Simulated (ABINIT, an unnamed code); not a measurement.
# Quasiparticle gap of CsNbN2 (Fd-3m) in ABINIT, part 3 of 3

Aim: the G0W0 gap of CsNbN2 (Fd-3m) on PBEsol, step by step.

ABINIT 10.8.3; PBEsol and many-body steps on it, plane waves. Known limits of the many-body steps: not at the basis limit; no spin-orbit coupling; coarse k mesh.

So far. Step 4 (Empty states on the mesh, 2×2×2 mesh, 556 bands): On this mesh the gap is 1.589 eV. Step 5 (Screening, 2×2×2 mesh, 506 bands, screening to 217.7 eV): Local fields lower ε∞ by 8 %. On a Γ-centred mesh this coarse the value itself is usually too large, while a short band sum pulls it down.

### 6. Self-energy, 2×2×2 mesh, 506 bands, screening to 217.7 eV

The self-energy is evaluated for the states that the input lists, and the levels follow from it, in one-shot runs by the linearised quasiparticle equation.

This step: G0W0 on PBEsol, plane waves, norm-conserving pseudopotentials.

run.abi

```
acell 3*1.0 Angstrom
rprim 
  -0.000000000000 4.481159291200 4.481159291200
  4.481159291200 -0.000000000000 4.481159291200
  4.481159291200 4.481159291200 -0.000000000000
ntypat 3
znucl 55 41 7
natom 8
typat 1 1 2 2 3 3 3 3
xred 
  0.250000000000 0.250000000000 0.250000000000
  0.000000000000 0.000000000000 -0.000000000000
  0.750000000000 0.750000000000 0.750000000000
  0.500000000000 0.500000000000 0.500000000000
  0.625000000000 0.625000000000 0.625000000000
  0.125000000000 0.625000000000 0.625000000000
  0.625000000000 0.125000000000 0.625000000000
  0.625000000000 0.625000000000 0.125000000000
pp_dirpath "pseudos"
pseudos "Cs.upf, Nb.upf, N.upf"
ecut 37
ngkpt 2 2 2
nshiftk 1
shiftk 0 0 0
kptopt 1
chksymbreak 0
istwfk *1
occopt 1
irdwfk 1
optdriver 4
nband 506
gwcalctyp 0
ecutsigx 37
symsigma 1
nkptgw 2
kptgw 
  0.5000000000 0.0000000000 0.0000000000
  0.0000000000 0.0000000000 0.0000000000
bdgw 
  30 34
  30 34
ecuteps 8
irdscr 1
ppmodel 1
indata_prefix "in"
outdata_prefix "out"
tmpdata_prefix "tmp"
```

The run is started by

```console
OMP_NUM_THREADS=1 mpirun -n 4 abinit run.abi > log
```

Numbers of over 12 decimals in the logs are rounded to 6 here.

What it wrote:

```text
.Version 10.8.3 of ABINIT. v10.8.2 released Aug 2026.

 Symmetries : space group Fd -3 m (#227); Bravais cF (face-center cubic)
[... echo of the input left out ...]
== DATASET  1 ==================================================================
-   mpi_nproc: 4, omp_nthreads: 1 (-1 if OMP is not activated)

--- !DatasetInfo
iteration_state: {dtset: 1, }
dimensions: {natom: 8, nkpt: 3, mband: 506, nsppol: 1, nspinor: 1, nspden: 1, mpw: 13107, }
cutoff_energies: {ecut:  37.0, pawecutdg:  -1.0, }
electrons: {nelect:   6.40000000E+01, charge:   0.00000000E+00, occopt:   1.00000000E+00, tsmear:   1.00000000E-02, }

 SIGMA: Calculation of the GW corrections

 Based on a program developped by R.W. Godby, V. Olevano, G. Onida, and L. Reining.
 Incorporated in ABINIT by V. Olevano, G.-M. Rignanese, and M. Torrent.
.Using double precision arithmetic ; gwpc =  8

[... cell and pseudopotentials left out ...]
--------------------------------------------------------------------------------

 ==== K-mesh for the wavefunctions ====
 Number of points in the irreducible wedge :     3
[... list of points left out ...]
 Together with 48 symmetry operations and time-reversal symmetry
 yields     8 points in the full Brillouin Zone.

 ==== Q-mesh for screening function ====
 Number of points in the irreducible wedge :     3
[... list of points left out ...]
 Together with 48 symmetry operations and time-reversal symmetry
 yields     8 points in the full Brillouin Zone.

 vcoul_init : cutoff-mode = AUXILIARY_FUNCTION
 q-points for optical limit:   1
     1)      0.000010    0.000020    0.000030
 setmesh: FFT mesh size selected  =    72x   72x   72
          total number of points  =       373248

 Number of electrons calculated from density =   64.0000; Expected =   64.0000
 average of density, n =  0.052697
 r_s =    1.6547
 omega_plasma =   22.1435 [eV]

 === KS Band Gaps ===
  >>>> For spin  1
   Minimum direct gap =   1.6023 [eV], located at k-point      :   0.0000  0.0000  0.0000
   Fundamental gap    =   1.5889 [eV], Top of valence bands at :   0.5000  0.0000  0.0000
                                       Bottom of conduction at :   0.0000  0.0000  0.0000
 SIGMA fundamental parameters:
 PLASMON POLE MODEL  1
 number of plane-waves for SigmaX                13107
 number of plane-waves for SigmaC and W           1363
 number of plane-waves for wavefunctions         13107
 number of bands                                   506
 number of independent spin polarizations            1
 number of spinorial components                      1
 number of k-points in IBZ                           3
 number of q-points in IBZ                           3
 number of symmetry operations                      48
 number of k-points in BZ                            8
 number of q-points in BZ                            8
 number of frequencies for dSigma/dE                 9
 frequency step for dSigma/dE [eV]                0.25
 number of omega for Sigma on real axis              0
 max omega for Sigma on real axis  [eV]           0.00
 zcut for avoiding poles [eV]                     0.10

 EPSILON^-1 parameters (SCR file):
 dimension of the eps^-1 matrix on file           1363
 dimension of the eps^-1 matrix used              1363
 number of plane-waves for wavefunctions         13107
 number of bands                                   506
 number of q-points in IBZ                           3
 number of frequencies                               2
 number of real frequencies                          1
 number of imag frequencies                          1

 matrix elements of self-energy operator (all in [eV])

 Perturbative Calculation

--- !SelfEnergy_ee
iteration_state: {dtset: 1, }
kpoint     : [   0.500,    0.000,    0.000, ]
spin       : 1
KS_gap     :    2.084
QP_gap     :    2.789
Delta_QP_KS:    0.705
data: !SigmaeeData |
     Band     E0 <VxcDFT>   SigX SigC(E0)      Z dSigC/dE  Sig(E)    E-E0       E
       30   4.094 -14.960 -17.906   2.873   0.757  -0.321 -15.015  -0.055   4.039
       31   4.094 -14.960 -17.906   2.873   0.757  -0.321 -15.015  -0.055   4.039
       32   4.981 -16.049 -18.663   2.723   0.747  -0.339 -15.967   0.081   5.063
       33   7.065 -14.842  -9.572  -4.276   0.791  -0.265 -14.055   0.786   7.851
       34   7.065 -14.842  -9.572  -4.276   0.791  -0.265 -14.055   0.786   7.851

--- !SelfEnergy_ee
iteration_state: {dtset: 1, }
kpoint     : [   0.000,    0.000,    0.000, ]
spin       : 1
KS_gap     :    1.602
QP_gap     :    2.373
Delta_QP_KS:    0.771
data: !SigmaeeData |
     Band     E0 <VxcDFT>   SigX SigC(E0)      Z dSigC/dE  Sig(E)    E-E0       E
       30   4.968 -16.009 -18.622   2.719   0.747  -0.338 -15.929   0.079   5.047
       31   4.968 -16.009 -18.622   2.719   0.747  -0.338 -15.929   0.079   5.047
       32   4.968 -16.009 -18.622   2.719   0.747  -0.338 -15.929   0.079   5.047
       33   6.570 -15.604 -10.197  -4.324   0.785  -0.274 -14.754   0.850   7.420
       34   6.570 -15.604 -10.197  -4.324   0.785  -0.274 -14.754   0.850   7.420

== END DATASET(S) ==============================================================
================================================================================

 -outvars: echo values of variables after computation  --------
           etotal      0.0000000000E+00
            nband         506
             nkpt           3
          spgroup         227
 [... the other variables as echoed above ...]

 Calculation completed.
```

Hardware: 4 MPI ranks of Intel Xeon Platinum 8259CL at 2.50GHz (Skylake/Cascade Lake), shared host.

This step gave:

```yaml
g0w0_gap_on_the_points_computed: 2.357 eV
starting_gap_on_the_mesh: 1.589 eV
k_of_the_valence_top: 0.5, 0, 0
k_of_the_conduction_bottom: 0, 0, 0
z_at_the_valence_top: 0.747
z_at_the_conduction_bottom: 0.785
least_direct_g0w0_gap_on_the_computed_points: 2.373 eV
```

The gap on the mesh goes from 1.59 eV to 2.36 eV, a correction of +0.77 eV.

Limits: finite bands, cutoff and mesh; no spin-orbit coupling; coarse k mesh. v1 is the top filled band, c1 the lowest empty one. Levels before and after the correction, in eV, zero at the valence-band top of each column:

|  | conduction bottom | valence top |
| --- | --- | --- |
| Kohn-Sham | 1.59 | 0.00 |
| G0W0 | 2.36 | 0.00 |

|  | level | energy (eV) |
| --- | --- | --- |
| Kohn-Sham | (0.5 0 0) v3-v2 | -0.887 |
| Kohn-Sham | (0.5 0 0) v1 | 0.000 |
| Kohn-Sham | (0.5 0 0) c1-c2 | 2.084 |
| Kohn-Sham | Γ v3-v1 | -0.013 |
| Kohn-Sham | Γ c1-c2 | 1.589 |
| G0W0 | (0.5 0 0) v3-v2 | -1.024 |
| G0W0 | (0.5 0 0) v1 | 0.000 |
| G0W0 | (0.5 0 0) c1-c2 | 2.788 |
| G0W0 | Γ v3-v1 | -0.016 |
| G0W0 | Γ c1-c2 | 2.357 |

### 8. Results

```
PBEsol gap           : 1.59 eV, indirect (only 13 meV under the direct gap)
G0W0 gap on the mesh : 2.36 eV
GW settings          : 2×2×2 mesh, 506 bands, screening to 217.7 eV, Godby-Needs plasmon pole
known limits         : not at the basis limit; no spin-orbit coupling; coarse k mesh
```

What this shows: G0W0 moves the gap on the mesh from 1.59 eV to 2.36 eV (+0.77 eV), with Z of 0.75 and 0.79 at the edges. Local fields lower the RPA ε∞ on this mesh from 14.74 to 13.52; a Γ-centred mesh this coarse tends to raise both, most where the direct gap is narrow, while a short band sum lowers them. Only 2 of the mesh's irreducible points were corrected, so a valley elsewhere could overtake. The dearest step here is «empty states on the mesh». Bands and cutoff are finite, so the gap is not at the basis limit. The miss can reach some tenths of an eV and take either sign; the mesh is an error of its own. In the G0W0 run levels were corrected at 2 k points alone, so a gap called «on the mesh» is the least over those, and an edge elsewhere would be missed. The 2×2×2 mesh is coarse for this cell, which bears on the long-range parts of exchange and screening. The many-body steps are scalar-relativistic: spin-orbit coupling is not in them.

[Paths, hosts, dates, memory and timing lines, banners, echoed tables and standing remarks are left out of the program output.]

[Logs are printed without paths, hosts, clocks, repeated set-up lines and the standing remarks that a program may print on its own settings, such as how far it seeks lower states.]

[Runs of the session that timed out or met a known fault of the program may be left out.]

[Hosts, paths, dates, database ids (printed as entryN), source tags and the programs' standing remarks are cut or masked in the printed files.]

[G0W0 gaps are taken among the corrected bands and points alone; a level outside them can change the order at an edge.]

[Where the unnamed code stands beside ABINIT at settings called matched, ABINIT's density can come from a denser mesh and the files from another edition; pairs whose starting gaps differed by over 0.03 eV were left out, so agreement reads better than it is.]
